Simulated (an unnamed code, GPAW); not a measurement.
# Polarisability and absorbance of two-dimensional ZnF2 (model structure), part 2 of 2

Wanted: the polarisability per area and the absorbance of a ZnF2 (model structure) sheet. The cell was made here by substitution or stacking, whether or not such a phase is known. The cell is first relaxed with the unnamed code.

GPAW 26.7.0; DFT, RPBE, plane-wave PAW (GPAW data sets), scalar-relativistic, RPA, optical limit.

So far: The structure; Relaxation.

## (3) Ground state

First the ground state: is it a metal or has it a gap?

This step: DFT, RPBE, plane-wave PAW (GPAW data sets), scalar-relativistic, ground state (GPAW 26.7.0).

The cell differs from the one that the last finished run ended in (c 27.809 → 18.668 Å).

File gs.py:

```python
from ase import Atoms
from ase.dft.bandgap import bandgap
from gpaw import GPAW, PW, FermiDirac

atoms = Atoms(['Zn', 'F', 'F'],
              cell=[[3.466521108600, 0.000000000000, 0.000000000000],
                    [0.000000000000, 3.466521108600, 0.000000000000],
                    [0.000000000000, 0.000000000000, 18.667500000000]],
              scaled_positions=[[1.000000000000, 1.000000000000, 0.500000000000],
                                [0.500000000000, 0.000000000000, 0.548960222800],
                                [1.000000000000, 0.500000000000, 0.451039777200]],
              pbc=[True, True, False])
atoms.calc = GPAW(mode=PW(500), xc='RPBE', kpts={'size': (7, 7, 1), 'gamma': True},
                  occupations=FermiDirac(0.05), maxiter=150, txt='gs.txt')
print('energy (eV)', atoms.get_potential_energy())
print('Fermi level (eV)', atoms.calc.get_fermi_level())
print('valence electrons', atoms.calc.get_number_of_electrons())
print('gap (eV)', bandgap(atoms.calc, output=None)[0])
print('direct gap (eV)', bandgap(atoms.calc, direct=True, output=None)[0])
atoms.calc.write('gs.gpw')
```

On the command line:

```console
> OMP_NUM_THREADS=1 python gs.py
```

Numbers of over 12 decimals in the logs are rounded to 6 here.

Output:

```text
__  _  _
 | _ |_)|_||  |
 |__||  | ||/\| - 26.7.0

Versions:
  Python: 3.12.14
  ASE:    3.29.0
  Numpy:  2.5.5
  Scipy:  1.18.1
  Libxc:  7.0.0

Input parameters:
  mode=PW(ecut=500.0),
  kpts=MonkhorstPack(size=(7, 7, 1), gamma=True),
  maxiter=150,
  occupations=Occupations(name='fermi-dirac', width=0.05, fixmagmom=False),
  xc=XC(name='RPBE')

Diagonalizing LCAO Hamiltonian
Converting LCAO to pw mode
   .--------.
  /|        |
 * |        |
 | |        |
 | |        |
 | |        |
 | |        |
 | |        |
 | |        |
 | |        |
 | |        |
 | |        |
 | | F      |
 Zn|        |
 |F|        |
 | |        |
 | |        |
 | |        |
 | |        |
 | |        |
 | |        |
 | |        |
 | |        |
 | .--------.
 |/        /
 *--------*

Atoms  # Å, Bohr magnetons
|   | symbol |        x |        y |         z |    initial magnetic moments |
| 0 |     Zn | 3.466521 | 3.466521 |  9.333750 | ( 0.0000,  0.0000,  0.0000) |
| 1 |      F | 1.733261 | 0.000000 | 10.247715 | ( 0.0000,  0.0000,  0.0000) |
| 2 |      F | 3.466521 | 1.733261 |  8.419785 | ( 0.0000,  0.0000,  0.0000) |

Unit cell  # Å
| periodic |        x |        y |         z |   lengths |    angles |
|      yes | 3.466521 | 0.000000 |  0.000000 |  3.466521 | 90.000000 |
|      yes | 0.000000 | 3.466521 |  0.000000 |  3.466521 | 90.000000 |
|       no | 0.000000 | 0.000000 | 18.667500 | 18.667500 | 90.000000 |

Number of symmetries: 8
Symmetry operations  # r_c * U_cc + t_c -> r_c
|   | kind |            matrix            |
| 0 |  E   |  1, 0, 0,  0, 1, 0,  0, 0, 1 |
| 1 |  σ   |  1, 0, 0,  0,-1, 0,  0, 0, 1 |
| 2 |  C2  |  0, 1, 0,  1, 0, 0,  0, 0,-1 |
| 3 |  S4  |  0, 1, 0, -1, 0, 0,  0, 0,-1 |
| 4 |  S4  |  0,-1, 0,  1, 0, 0,  0, 0,-1 |
| 5 |  C2  |  0,-1, 0, -1, 0, 0,  0, 0,-1 |
| 6 |  σ   | -1, 0, 0,  0, 1, 0,  0, 0, 1 |
| 7 |  C2  | -1, 0, 0,  0,-1, 0,  0, 0, 1 |

BZ-sampling:
  Number of BZ points: 49
  Number of IBZ points: 10

  Monkhorst-Pack size: [7, 7, 1]
  Monkhorst-Pack shift: [0, 0, 0]

K-points  # in reciprocal-cell coordinates
|   |                                coordinates |     weight |
| 0 | (  0.00000000,   0.00000000,   0.00000000) | 0.02040816 |
| 1 | (  0.14285714,   0.00000000,   0.00000000) | 0.08163265 |
| 2 | (  0.14285714,   0.14285714,   0.00000000) | 0.08163265 |
| 3 | (  0.28571429,   0.00000000,   0.00000000) | 0.08163265 |
| 4 | (  0.28571429,   0.14285714,   0.00000000) | 0.16326531 |
| 5 | (  0.28571429,   0.28571429,   0.00000000) | 0.08163265 |
| 6 | (  0.42857143,   0.00000000,   0.00000000) | 0.08163265 |
| 7 | (  0.42857143,   0.14285714,   0.00000000) | 0.16326531 |
| 8 | (  0.42857143,   0.28571429,   0.00000000) | 0.16326531 |
| 9 | (  0.42857143,   0.42857143,   0.00000000) | 0.08163265 |

Plane wave coefficients: 5717
Cutoff: 500.0 eV

Spin-components: 1 (collinear spins)
Bands:           17
Projectors:      16
Spin-degeneracy: 2
Datatype:        complex128

Parallelization:
  kpt:    1
  domain: 1
  band:   1

Density:
  Valence electrons: 26.0
  Components: 1
  Grid points: [18 18 98]
  Charge: 0.0  # |e|

Potential:
  Grid points: [18 18 98]

species:
  Zn:
    name:    Zinc
    id:
    Z:       30.0
    valence: 12
    core:    18
    charge:  0.0  # [|e|]
    compensation charges:
      type: gauss
      rc: 0.37  # [Å]
      lmax: 2
    cutoffs:
      filter: 2.14  # [Å]
      core: 2.28  # [Å]
    projectors
    | kind |    occ | energy [eV] | rcut [Å] |
    |   4s |  2.000 |      -5.882 |    1.286 |
    |   4p |  0.000 |      -1.115 |    1.270 |
    |   3d | 10.000 |     -10.078 |    1.180 |
    |    s |        |      21.329 |    1.286 |
    |    p |        |      26.096 |    1.270 |
    |    d |        |      17.133 |    1.180 |

    Using partial waves for Zn as LCAO basis

  F:
    name:    Fluorine
    id:
    Z:       9.0
    valence: 7
    core:    2
    charge:  0.0  # [|e|]
    compensation charges:
      type: gauss
      rc: 0.20  # [Å]
      lmax: 2
    cutoffs:
      filter: 1.14  # [Å]
      core: 0.74  # [Å]
    projectors
    | kind |    occ | energy [eV] | rcut [Å] |
    |   2s |  2.000 |     -29.979 |    0.635 |
    |   2p |  5.000 |     -11.057 |    0.635 |
    |    s |        |      -2.768 |    0.635 |
    |    p |        |      16.154 |    0.635 |
    |    d |        |       0.000 |    0.635 |

    Using partial waves for F as LCAO basis

Reference energy: -54299.903702  # eV

eigensolver:
  PPCG
  Converge bands: occupied
  niter=2

density mixing:
  MSR1-Mixer
  Pratt-step length: 0.05
  Maximum mixing coefficient: 0.75
  Old densities: 10
  SVD Regularization: 0.005
  Good broyden scale: 1.0
  Trust region scale: 1.0
  Backstep threshold: 4.0
  History deletion threshold: 6.0
  Fourier metric: weight=20.0, sigma=0.015

occupation numbers:
  Fermi-Dirac:
    width: 0.0500  # eV

poisson solver:
  ecut: 4000.0  # eV

xc functional:
  name: RPBE with 2 nearest neighbor stencil

convergence criteria:
- Maximum [total energy] change in last 3 cyles: 0.0005 eV / valence electron
- Maximum integral of absolute [dens]ity change: 0.0001 electrons / valence electron
- Maximum integral of absolute [eigenst]ate change: 4e-08 eV^2 / valence electron
maximum number of iterations: 150

SCF iterations
|iter     |      energy | eigst |  dens |
|iter:   1||  -12.031607 | -0.10 |       |
|iter:   2||  -11.603650 | -1.13 | -1.04 |
|iter:   3||  -10.350998 | -0.10 | -1.09 |
|iter:   4||  -10.341835 | -2.34 | -1.53 |
|iter:   5||  -10.344136c| -2.55 | -1.84 |
|iter:   6||  -10.344733c| -3.91 | -2.77 |
|iter:   7||  -10.344818c| -4.75 | -3.26 |
|iter:   8||  -10.344824c| -5.80 | -3.81 |
|iter:   9||  -10.344824c| -6.67 | -4.45c|
|iter:  10||  -10.344824c| -7.22 | -5.02c|
|iter:  11||  -10.344824c| -7.94c| -5.48c|

Converged in 11 steps
Energy contributions relative to reference atoms: (reference = -54299.903702)

Energy contributions:
  Kinetic:          25.925294
  Coulomb:         -23.291657
  Zero:              0.510484
  External:          0.000000
  Xc:              -13.488946
  Entropy:          -0.000000
  Spinorbit:         0.000000
  ----------------------------
  Free energy:     -10.344824
  Extrapolated:    -10.344824

dipole moment: (-16.679630, -16.679630, 0.000003)  # |e|*Ang

Fermi level: -5.048
Eigenvalues  # (at kpt = [0.000, 0.000, 0.000])
| band index |      eig [eV] | occ [0-2] |
|          0 |       -27.670 |     2.000 |
|        ... |               |           |
|          5 |       -10.694 |     2.000 |
|          6 |        -9.902 |     2.000 |
|          7 |        -8.619 |     2.000 |
|          8 |        -8.619 |     2.000 |
|          9 |        -8.512 |     2.000 |
|         10 |        -7.368 |     2.000 |
|         11 |        -7.368 |     2.000 |
|         12 |        -7.286 |     2.000 |
|         13 |        -2.711 |     0.000 |
|         14 |         0.208 |     0.000 |
|         15 |         1.247 |     0.000 |
|         16 |         1.956 |     0.000 |

Gap: 4.460 eV
Transition (v -> c):
  (s=0, k=2, n=12, [0.14, 0.14, 0.00]) -> (s=0, k=0, n=13, [0.00, 0.00, 0.00])
Direct/indirect transitions are different
Direct gap: 4.575 eV
Transition at: (s=0, k=0, n=12, [0.00, 0.00, 0.00])
vacuum-level: 1.466  # V

--- standard output ---
energy (eV) -10.344824
Fermi level (eV) -5.048497
valence electrons 26.0
gap (eV) 4.459904
direct gap (eV) 4.574571
```

Read-outs, printed or worked out from the files:

- energy: -10.34 eV
- Fermi energy: -5.048 eV
- gap on the k-mesh: 4.460 eV
- direct gap on the mesh: 4.575 eV
- electrons: 26

There is a gap, 4.46 eV on this mesh (points off the mesh can give less), so no carriers' term is needed.

## (4) Bands for the response

The response needs many more empty bands than the density does.

This step: DFT, RPBE, plane-wave PAW (GPAW data sets), scalar-relativistic, bands at fixed density (GPAW 26.7.0).

File nscf.py:

```python
from ase.dft.bandgap import bandgap
from gpaw import GPAW, FermiDirac

calc = GPAW('gs.gpw').fixed_density(kpts={'size': (18, 18, 1), 'gamma': True}, nbands=57, convergence={'bands': 51},
                                    occupations=FermiDirac(0.001), txt='nscf.txt')
print('gap (eV)', bandgap(calc, output=None)[0])
print('direct gap (eV)', bandgap(calc, direct=True, output=None)[0])
print('top band over the Fermi level (eV)', min(calc.get_eigenvalues(kpt=k)[50] for k in range(len(calc.get_ibz_k_points()))) - calc.get_fermi_level())
calc.write('full.gpw', mode='all')
```

On the command line:

```console
> OMP_NUM_THREADS=1 python nscf.py
```

Output:

```text
Diagonalizing LCAO Hamiltonian
Converting LCAO to pw mode
convergence criteria:
- Maximum integral of absolute [eigenst]ate change: 4e-08 eV^2 / valence electron
maximum number of iterations: 150

SCF iterations
|iter     |      energy | eigst |  dens |
|iter:   1||             | +3.88 |       |
|iter:   2||             | +2.71 |       |
|iter:   3||             | +1.92 |       |
|iter:   4||             | +1.15 |       |
|iter:   5||             | +0.60 |       |
|iter:   6||             | -0.38 |       |
|iter:   7||             | -0.95 |       |
|iter:   8||             | -1.87 |       |
|iter:   9||             | -2.46 |       |
|iter:  10||             | -3.35 |       |
|iter:  11||             | -3.94 |       |
|iter:  12||             | -4.78 |       |
|iter:  13||             | -5.42 |       |
|iter:  14||             | -6.18 |       |
|iter:  15||             | -6.81 |       |
|iter:  16||             | -7.50c|       |
SCF steps: 16
  __  _  _
 | _ |_)|_||  |
 |__||  | ||/\| - 26.7.0

Versions:
  Python: 3.12.14
  ASE:    3.29.0
  Numpy:  2.5.5
  Scipy:  1.18.1
  Libxc:  7.0.0

Input parameters:
  mode=PW(ecut=500.0),
  convergence={'bands': 51},
  gpts=array([18, 18, 98]),
  kpts=MonkhorstPack(size=(18, 18, 1), gamma=True),
  maxiter=150,
  nbands=57,
  occupations=Occupations(name='fermi-dirac', width=0.001, fixmagmom=False),
  parallel={},
  xc=XC(name='RPBE')

--- standard output ---
gap (eV) 4.462205
direct gap (eV) 4.574571
top band over the Fermi level (eV) 20.736161
```

This step gave:

```
gap on the k-mesh : 4.462 eV
```

## (5) Dielectric function, RPA

Local fields let the induced charge screen the field inside the cell, which as a rule lowers ε, most along directions where the density is uneven.

This step: DFT, RPBE, plane-wave PAW (GPAW data sets), scalar-relativistic, RPA, optical limit (GPAW 26.7.0).

File df.py:

```python
from gpaw.response.df import DielectricFunction

df = DielectricFunction('full.gpw', frequencies={'type': 'nonlinear', 'domega0': 0.03, 'omega2': 8},
                        ecut=50,
                        eta=0.05,
                        nbands=51,
                        truncation='2D',
                        txt='df.txt')
for direction in ['x', 'z']:
    df.get_polarizability(xc='RPA', direction=direction, filename=f'df_{direction}.csv')
```

On the command line:

```console
> OMP_NUM_THREADS=1 python df.py
```

Output:

```text
Using integrator: PointIntegrator
NonLinearFrequencyDescriptor(from 0.000 to 45.857 eV, 454 points)
Nonperiodic BCs:  [False False  True]
Using integrator: PointIntegrator
NonLinearFrequencyDescriptor(from 0.000 to 45.857 eV, 454 points)
Nonperiodic BCs:  [False False  True]

Calculating chi0 body with:
    Ground state adapter containing:
    Number of spins: 1
    Number of kpoints: 324
    Number of irreducible kpoints: 55
    Number of completely occupied states: 13
    Number of partially occupied states: 13

    Linear response parametrization:
    q_c: [0.0, 0.0, 0.0]
    Number of frequency points: 454
    Planewave cutoff: 50.0
    Number of bands: 51
    Number of planewaves: 157
    Broadening (eta): 0.05

Integrating chi0 body.

Symmetries of q_c:
    Direct symmetries (Uq -> q): 8
    Indirect symmetries (TUq -> q): 8
In total 16 allowed symmetries.

55 groups of equivalent kpoints. 83.024691% reduction.

Integral kind: spectral function

Calculating chi0 optical extensions with:
    Ground state adapter containing:
    Number of spins: 1
    Number of kpoints: 324
    Number of irreducible kpoints: 55
    Number of completely occupied states: 13
    Number of partially occupied states: 13

    Linear response parametrization:
    Number of frequency points: 454
    Planewave cutoff: 50.0
    Number of bands: 51
    Number of planewaves: 157
    Broadening (eta): 0.05
Integrating chi0 head and wings.

Symmetries of q_c:
    Direct symmetries (Uq -> q): 8
    Indirect symmetries (TUq -> q): 8
In total 16 allowed symmetries.

55 groups of equivalent kpoints. 83.024691% reduction.

Integral kind: spectral function wings
```

This step gave:

| Quantity | Value |
| --- | --- |
| static polarisability along x | 0.3457 Å |

The absorbance of the free sheet, E ∥ x has structure finer than the step of the table below, so its rows give means over 0.5 eV, whole bins alone (the curve runs from 0 to 15.0 eV). Peaks (eV: height): 7.50: 1.84, 7.79: 2.22, 9.09: 2.53, 10.31: 2.56, 11.03: 3.90, 14.40: 3.82, 14.87: 4.04.

Sum at mesh points, not converged in k; values under the direct gap are tails of Lorentzian lines. Absorbance of the free sheet, E ∥ x against photon energy; means over each step:

photon energy (eV), absorbance of the free sheet, E ∥ x (%) and a bar:
```
      1.0       0.00 
      1.5       0.00 
      2.0       0.00 
      2.5       0.00 
      3.0       0.01 
      3.5       0.01 
      4.0       0.02 
      4.5       0.36 ###
      5.0       1.26 ###########
      5.5       1.15 ##########
      6.0       1.05 #########
      6.5       1.06 #########
      7.0       1.12 ##########
      7.5       1.40 ############
      8.0       1.64 ##############
      8.5       1.45 #############
      9.0       2.32 ####################
      9.5       2.22 ###################
     10.0       2.07 ##################
     10.5       2.41 #####################
     11.0       3.40 #############################
     11.5       3.21 ############################
     12.0       2.80 ########################
     12.5       2.87 #########################
     13.0       2.89 #########################
     13.5       2.70 #######################
     14.0       2.87 #########################
     14.5       3.48 ##############################
```

The Im polarisability per area has structure finer than the step of the table below, so its rows give means over 0.5 eV, whole bins alone (the curve runs from 0 to 15.0 eV). Peaks (eV: height): E ∥ x 4.79: 0.453, 7.79: 0.457, 9.09: 0.449, 10.31: 0.400, 11.03: 0.578, 14.40: 0.434, 14.87: 0.445; E ∥ z 7.21: 0.0713, 7.55: 0.0841, 8.03: 0.0673, 8.52: 0.0602, 12.83: 0.151, 13.25: 0.145, 14.40: 0.134.

Sum at mesh points, not converged in k; values under the direct gap are tails of Lorentzian lines. Im polarisability per area against photon energy; means over each step:

```csv
photon energy (eV),E ∥ x (Å),E ∥ z (Å)
0.5,2.5e-4,4.2e-5
1.0,5.2e-4,8.6e-5
1.5,8.4e-4,1.3e-4
2.0,0.00124,1.9e-4
2.5,0.00181,2.7e-4
3.0,0.00271,3.8e-4
3.5,0.00447,5.7e-4
4.0,0.00958,0.00108
4.5,0.121,0.0113
5.0,0.400,0.0326
5.5,0.332,0.0341
6.0,0.277,0.0373
6.5,0.260,0.0405
7.0,0.254,0.0482
7.5,0.296,0.0521
8.0,0.329,0.0458
8.5,0.271,0.0471
9.0,0.414,0.0415
9.5,0.375,0.0379
10.0,0.332,0.0305
10.5,0.369,0.0302
11.0,0.503,0.0320
11.5,0.453,0.0473
12.0,0.376,0.0819
12.5,0.372,0.101
13.0,0.360,0.136
13.5,0.323,0.126
14.0,0.331,0.129
14.5,0.390,0.123
```

## (6) What came out

```json
{
  "static polarisability along x": "0.346 Å"
}
```

**Reading.** At this level (RPBE, RPA) the ZnF2 sheet has a static in-plane polarisability of 0.35 Å and absorbs 0.0 % of green light at normal incidence. On the mesh the gap is 4.46 eV and the least direct gap 4.57 eV, so on this mesh the band edges lie at different points. Excitons and phonon-assisted transitions are missing; RPBE gaps are as a rule too small, which pulls the onset down and the polarisability up. GPAW gives the polarisability directly, with the Coulomb interaction cut off across the sheet. In this version of GPAW the matrix elements of the optical limit are incomplete, which can lower ε − 1 by up to a tenth where first-row anions or d states rule, and shift it by more in d metals. The sum runs over mesh points 0.10 Å⁻¹ apart with no interpolation, so peaks are partly noise of the mesh and static values carry its error.

[Machine, clock and banner lines and Python warnings are left out of the logs.]

[Logs are printed without paths, hosts, clocks, repeated set-up lines and the standing remarks that a program may print on its own settings, such as how far it seeks lower states.]

[Hosts, paths, dates, database ids (printed as entryN), source tags and the programs' standing remarks are cut or masked in the printed files.]
